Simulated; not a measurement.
# Collinear magnetic orders of CoSb2O6, part 3 of 3

Wanted: the moments of CoSb2O6 and the energy of each order that was tried.

Plane-wave spin-polarised DFT; first run at PBEsol with U = 3.5 eV on Co d; each input names its own settings.

So far, largest site moment (μB): step 2 (start 1: ferro ++) 2.55; step 4 (start 3: antiferro +−) 2.55; step 5 (run 4 (antiferro q=(0,1/2,0) +−+−)) 2.54; step 6 (start 5: antiferro q=(0,0,1/2) +−+−) 2.55; step 7 (start 6: ferro ++) 2.55.

## 8. Start 7: antiferro q=(1/2,1/2,0) +−+−

Level of this step: PBEsol with U = 3.5 eV on Co d; plane-wave spin-polarised DFT, collinear, default PAW files, self-consistent single point.

The same order again, its shells started from the orbital state of the lowest run.

input.yaml

```yaml
crystal:
  lattice:
    - [9.299, 0.0, 0.0]
    - [4.6495, 4.6495, 0.0]
    - [0.0, 0.0, 9.2763]
  atoms:
    - { symbol: Co, position: [0.0, 0.0, 0.0], spin: 3.0 }
    - { symbol: Co, position: [0.5, 0.0, 0.0], spin: -3.0 }
    - { symbol: Co, position: [0.0, 0.5, 0.5], spin: 3.0 }
    - { symbol: Co, position: [0.5, 0.5, 0.5], spin: -3.0 }
    - { symbol: Sb, position: [0.0, 0.0, 0.3358] }
    - { symbol: Sb, position: [0.5, 0.0, 0.3358] }
    - { symbol: Sb, position: [0.0, 0.5, 0.8358] }
    - { symbol: Sb, position: [0.5, 0.5, 0.8358] }
    - { symbol: Sb, position: [0.0, 0.5, 0.1642] }
    - { symbol: Sb, position: [0.5, 0.5, 0.1642] }
    - { symbol: Sb, position: [0.0, 0.0, 0.6642] }
    - { symbol: Sb, position: [0.5, 0.0, 0.6642] }
    - { symbol: O, position: [0.0, 0.3026, 0.3264] }
    - { symbol: O, position: [0.5, 0.3026, 0.3264] }
    - { symbol: O, position: [0.6974, 0.8026, 0.8264] }
    - { symbol: O, position: [0.1974, 0.8026, 0.8264] }
    - { symbol: O, position: [0.0, 0.6974, 0.3264] }
    - { symbol: O, position: [0.5, 0.6974, 0.3264] }
    - { symbol: O, position: [0.3026, 0.1974, 0.8264] }
    - { symbol: O, position: [0.8026, 0.1974, 0.8264] }
    - { symbol: O, position: [0.3026, 0.1974, 0.1736] }
    - { symbol: O, position: [0.8026, 0.1974, 0.1736] }
    - { symbol: O, position: [0.0, 0.6974, 0.6736] }
    - { symbol: O, position: [0.5, 0.6974, 0.6736] }
    - { symbol: O, position: [0.6974, 0.8026, 0.1736] }
    - { symbol: O, position: [0.1974, 0.8026, 0.1736] }
    - { symbol: O, position: [0.0, 0.3026, 0.6736] }
    - { symbol: O, position: [0.5, 0.3026, 0.6736] }
    - { symbol: O, position: [0.0, 0.3082, 0.0] }
    - { symbol: O, position: [0.5, 0.3082, 0.0] }
    - { symbol: O, position: [0.6918, 0.8082, 0.5] }
    - { symbol: O, position: [0.1918, 0.8082, 0.5] }
    - { symbol: O, position: [0.0, 0.6918, 0.0] }
    - { symbol: O, position: [0.5, 0.6918, 0.0] }
    - { symbol: O, position: [0.3082, 0.1918, 0.5] }
    - { symbol: O, position: [0.8082, 0.1918, 0.5] }
magnetization:
  spin_polarized: true
kpoints:
  mp_grid: { grid: [3, 6, 4] }
hamiltonian:
  xc: pbesol
  hubbard:
    occupation_matrices:
      a0_more:
        matrix:
          - [0.9898, 0.0, 0.0, 0.0, 0.0015]
          - [0.0, 0.9938, 0.0012, 0.0, 0.0]
          - [0.0, 0.0012, 0.9937, 0.0, 0.0]
          - [0.0, 0.0, 0.0, 0.998, 0.0]
          - [0.0015, 0.0, 0.0, 0.0, 0.9903]
      a0_less:
        matrix:
          - [0.5481, 0.0, 0.0, 0.0002, 0.4127]
          - [0.0, 0.5686, 0.4193, 0.0, 0.0]
          - [0.0, 0.4193, 0.5681, 0.0, 0.0]
          - [0.0002, 0.0, 0.0, 0.0519, 0.0001]
          - [0.4127, 0.0, 0.0, 0.0001, 0.5873]
      a1_more:
        matrix:
          - [0.9898, 0.0, 0.0, 0.0, -0.0015]
          - [0.0, 0.9938, -0.0012, 0.0, 0.0]
          - [0.0, -0.0012, 0.9937, 0.0, 0.0]
          - [0.0, 0.0, 0.0, 0.998, 0.0]
          - [-0.0015, 0.0, 0.0, 0.0, 0.9903]
      a1_less:
        matrix:
          - [0.5481, 0.0, 0.0, 0.0002, -0.4127]
          - [0.0, 0.5686, -0.4193, 0.0, 0.0]
          - [0.0, -0.4193, 0.5681, 0.0, 0.0]
          - [0.0002, 0.0, 0.0, 0.0519, -0.0001]
          - [-0.4127, 0.0, 0.0, -0.0001, 0.5873]
    sites:
      - { site: 0, l: d, u_eff: 3.5, starting_ns: [{ spin: up, occupation_matrix: a0_more }, { spin: down, occupation_matrix: a0_less }] }
      - { site: 1, l: d, u_eff: 3.5, starting_ns: [{ spin: up, occupation_matrix: a0_less }, { spin: down, occupation_matrix: a0_more }] }
      - { site: 2, l: d, u_eff: 3.5, starting_ns: [{ spin: up, occupation_matrix: a1_more }, { spin: down, occupation_matrix: a1_less }] }
      - { site: 3, l: d, u_eff: 3.5, starting_ns: [{ spin: up, occupation_matrix: a1_less }, { spin: down, occupation_matrix: a1_more }] }
    projectors: ortho-atomic
scf:
  occupations: { method: fermi_dirac, width: 0.05 }
  lower_state_search: "off"
checkpoint:
  write: ground.run
  compress: false
  write_wavefunctions: false
  write_every: 100000
```

Started as:

```sh
$ dft run input.yaml --threads 32 --pin off --max-ram 92160MiB --backend cuda --events-out ev --progress --plain --runs-dir out --max-vram 78GiB
```

Numbers of over 12 decimals in the logs are rounded to 6 here.

Log:

```text
[...]
Crystal: 36 atoms, lattice volume = 401.067 Å³
Basis set: ecut = 420 eV, 7763 PW (Γ)
Bands: 208, of which v1, the nominal top of the filled ones, is band 166 counted from 1 (165 counted from 0)
Symmetry: 4 space group operations
k-points: 30 of 72
[...]
Starting moments: Σ|m| = 12 μB on 4 of 36 sites
[...]
Free energy (F): -85078.448678 eV
[...]
Internal energy: -85078.448598 eV  (E = F + TS)
E sigma→0 (E₀):  -85078.448638 eV
Entropy (-TS):   -0.000080 eV (-0.002 meV/atom)
Fermi energy:    10.763490 eV
[...]
--- Specified on-site occupations, and those of the state reported ---
  electrons in the specified blocks: 29.1584 specified, 29.1533 found
[...]
Occupation matrices written to <dir>
[key lines of the parts left out:]
SCF converged after 15 iterations
Magnetization: 0.0000 μB (166.0000 up, 166.0000 down)
```

Wall time 4.3 s (1 × NVIDIA GB200 with 32 threads of Arm Neoverse V2, shared host); peak memory 1.9 GiB.

The run ends antiferromagnetic, with moments up to 2.55 μB, 0.0818 meV an atom above the first run in free energy.

It ends on the same state as the earlier run of this order.

## 9. Order 8, typed as antiferro +−

The same order again, its shells started from the orbital state of the lowest run.

input.yaml

```yaml
crystal:
  lattice:
    - [4.6495, 0.0, 0.0]
    - [0.0, 4.6495, 0.0]
    - [0.0, 0.0, 9.2763]
  atoms:
    - { symbol: Co, position: [0.0, 0.0, 0.0], spin: 3.0 }
    - { symbol: Co, position: [0.5, 0.5, 0.5], spin: -3.0 }
    - { symbol: Sb, position: [0.0, 0.0, 0.3358] }
    - { symbol: Sb, position: [0.5, 0.5, 0.8358] }
    - { symbol: Sb, position: [0.5, 0.5, 0.1642] }
    - { symbol: Sb, position: [0.0, 0.0, 0.6642] }
    - { symbol: O, position: [0.3026, 0.3026, 0.3264] }
    - { symbol: O, position: [0.1974, 0.8026, 0.8264] }
    - { symbol: O, position: [0.6974, 0.6974, 0.3264] }
    - { symbol: O, position: [0.8026, 0.1974, 0.8264] }
    - { symbol: O, position: [0.8026, 0.1974, 0.1736] }
    - { symbol: O, position: [0.6974, 0.6974, 0.6736] }
    - { symbol: O, position: [0.1974, 0.8026, 0.1736] }
    - { symbol: O, position: [0.3026, 0.3026, 0.6736] }
    - { symbol: O, position: [0.3082, 0.3082, 0.0] }
    - { symbol: O, position: [0.1918, 0.8082, 0.5] }
    - { symbol: O, position: [0.6918, 0.6918, 0.0] }
    - { symbol: O, position: [0.8082, 0.1918, 0.5] }
magnetization:
  spin_polarized: true
kpoints:
  mp_grid: { grid: [6, 6, 4] }
hamiltonian:
  xc: pbesol
  hubbard:
    occupation_matrices:
      a0_more:
        matrix:
          - [0.9898, 0.0, 0.0, 0.0, 0.0015]
          - [0.0, 0.9938, 0.0012, 0.0, 0.0]
          - [0.0, 0.0012, 0.9937, 0.0, 0.0]
          - [0.0, 0.0, 0.0, 0.998, 0.0]
          - [0.0015, 0.0, 0.0, 0.0, 0.9903]
      a0_less:
        matrix:
          - [0.5481, 0.0, 0.0, 0.0002, 0.4127]
          - [0.0, 0.5686, 0.4193, 0.0, 0.0]
          - [0.0, 0.4193, 0.5681, 0.0, 0.0]
          - [0.0002, 0.0, 0.0, 0.0519, 0.0001]
          - [0.4127, 0.0, 0.0, 0.0001, 0.5873]
      a1_more:
        matrix:
          - [0.9898, 0.0, 0.0, 0.0, -0.0015]
          - [0.0, 0.9938, -0.0012, 0.0, 0.0]
          - [0.0, -0.0012, 0.9937, 0.0, 0.0]
          - [0.0, 0.0, 0.0, 0.998, 0.0]
          - [-0.0015, 0.0, 0.0, 0.0, 0.9903]
      a1_less:
        matrix:
          - [0.5481, 0.0, 0.0, 0.0002, -0.4127]
          - [0.0, 0.5686, -0.4193, 0.0, 0.0]
          - [0.0, -0.4193, 0.5681, 0.0, 0.0]
          - [0.0002, 0.0, 0.0, 0.0519, -0.0001]
          - [-0.4127, 0.0, 0.0, -0.0001, 0.5873]
    sites:
      - { site: 0, l: d, u_eff: 3.5, starting_ns: [{ spin: up, occupation_matrix: a0_more }, { spin: down, occupation_matrix: a0_less }] }
      - { site: 1, l: d, u_eff: 3.5, starting_ns: [{ spin: up, occupation_matrix: a1_less }, { spin: down, occupation_matrix: a1_more }] }
    projectors: ortho-atomic
scf:
  occupations: { method: fermi_dirac, width: 0.05 }
  lower_state_search: "off"
checkpoint:
  write: ground.run
  compress: false
  write_wavefunctions: false
  write_every: 100000
```

Log:

```text
[...]
GPU FFT provider: cuFFT
GPU libraries: cuBLAS 13.8.1, cuFFT 12.4.0, cuSOLVER 12.3.2
[...]
Crystal: 18 atoms, lattice volume = 200.534 Å³
Basis set: ecut = 420 eV, 3903 PW (Γ)
Bands: 104, of which v1, the nominal top of the filled ones, is band 83 counted from 1 (82 counted from 0)
Symmetry: 4 space group operations
k-points: 60 of 144
[...]
Free energy (F): -42539.222532 eV
[...]
Internal energy: -42539.222474 eV  (E = F + TS)
E sigma→0 (E₀):  -42539.222503 eV
Entropy (-TS):   -0.000057 eV (-0.003 meV/atom)
Fermi energy:    10.782883 eV
[...]
--- Specified on-site occupations, and those of the state reported ---
  electrons in the specified blocks: 14.5792 specified, 14.5766 found
[...]
Occupation matrices written to <dir>
[key lines of the parts left out:]
SCF converged after 13 iterations
Magnetization: 0.0000 μB (83.0000 up, 83.0000 down)
```

Wall time 2.8 s (1 × NVIDIA GB200 with 32 threads); peak memory 1.5 GiB.

The run ends antiferromagnetic, with moments up to 2.55 μB, 0.182 meV an atom above the first run in free energy.

It ends on the same state as the earlier run of this order.

## 10. Energies of the orders

Lowest of the starts tried; no proof of the ground state. Ranking, by row:

| typed order | final state | order kept | energy over the lowest (meV an atom) | energy (meV a magnetic atom) | largest moment (μB) | net moment (μB a cell) | atoms |
| --- | --- | --- | --- | --- | --- | --- | --- |
| antiferro q=(0,1/2,0) +-+- | antiferromagnetic | yes | 0 | 0 | 2.541 | 0 | 36 |
| ferro ++ | ferromagnetic | yes | 0.774 | 6.963 | 2.546 | 6 | 18 |
| antiferro q=(0,0,1/2) +-+- | antiferromagnetic | yes | 0.848 | 7.63 | 2.545 | 0 | 36 |
| antiferro q=(1/2,1/2,0) +-+- | antiferromagnetic | yes | 0.855 | 7.699 | 2.545 | 0 | 36 |
| antiferro +- | antiferromagnetic | yes | 0.956 | 8.602 | 2.545 | 0 | 18 |

## 11. Check by the couplings

Couplings from a run on the lowest state (constrained moments), the nearest shells, then any above a tenth of the largest J:

| pair | distance (Å) | mean J (meV) | range within the shell (meV) |
| --- | --- | --- | --- |
| Co–Co | 4.65 | -0.00393 | 0 |
| Co–Co | 5.69 | 0.111 | 0.0051 |
| Co–Co | 6.58 | -0.943 | 1.7 |
| Co–Co | 8.69 | -0.00759 | 0 |
| Co–Co | 9.28 | -0.0364 | 0 |
| Co–Co | 9.30 | 0.00249 | 0 |
| Co–Co | 10.38 | -4.7e-4 | 0 |

With E = −Σ J e·e over ordered pairs, summed pair by pair out to 10.40 Å, the orders cost (meV a magnetic atom):

| typed order | self-consistent | from the couplings |
| --- | --- | --- |
| antiferro q=(0,1/2,0) +-+- | 0.0 | 0.0 |
| ferro ++ | 7.0 | 6.8 |
| antiferro q=(0,0,1/2) +-+- | 7.6 | 7.4 |
| antiferro q=(1/2,1/2,0) +-+- | 7.7 | 7.6 |
| antiferro +- | 8.6 | 8.3 |

## 12. Outcome

```yaml
lowest_state_found: antiferromagnetic (typed antiferro q=(0,1/2,0) +−+−)
largest_site_moment_in_that_state: 2.54 μB
net_moment_a_cell_in_that_state: 0 μB
next_state: ferromagnetic, 6.96 meV a magnetic atom higher
```

**Reading.** Of the runs that finished, the antiferromagnetic state from the start «antiferro q=(0,1/2,0) +−+−» lies lowest, with moments up to 2.54 μB, 7.0 meV a magnetic atom below the next, a ferromagnetic state. The moments on Co change by no more than 1 % between the orders, so they keep their size. A coupling run on the lowest state with moments reads a negative rotation (-0.49 meV a cell at q = (0.00, 0.00, -0.50) of its cell, a point of a coarse mesh), so another order, collinear or not, may lie lower; for orders in the ranking the self-consistent energies outweigh this reading. The couplings rank the orders as the self-consistent runs do; the largest miss is 0.253 meV, on an order at 8.60 meV.

To bear in mind: Only 5 distinct end states were reached, which is no proof of the ground state: further patterns and wavevectors are not in the ranking. The cell is a database entry; whether it is the phase that this substance takes at low temperature was not checked, so the results belong to this structure alone. The program's own search for lower states was off in the run that this rests on.

[Logs and program files are shortened in this print: banners, set-up blocks, solver, clock and traceback lines can be left out without a mark of their own.]

[Logs are printed without paths, hosts, clocks, repeated set-up lines and the standing remarks that a program may print on its own settings, such as how far it seeks lower states.]

[Hosts, paths, dates, database ids (printed as entryN), source tags and the programs' standing remarks are cut or masked in the printed files.]

[Where a cell is said to come from a database of computed structures, the database is the Materials Project.]
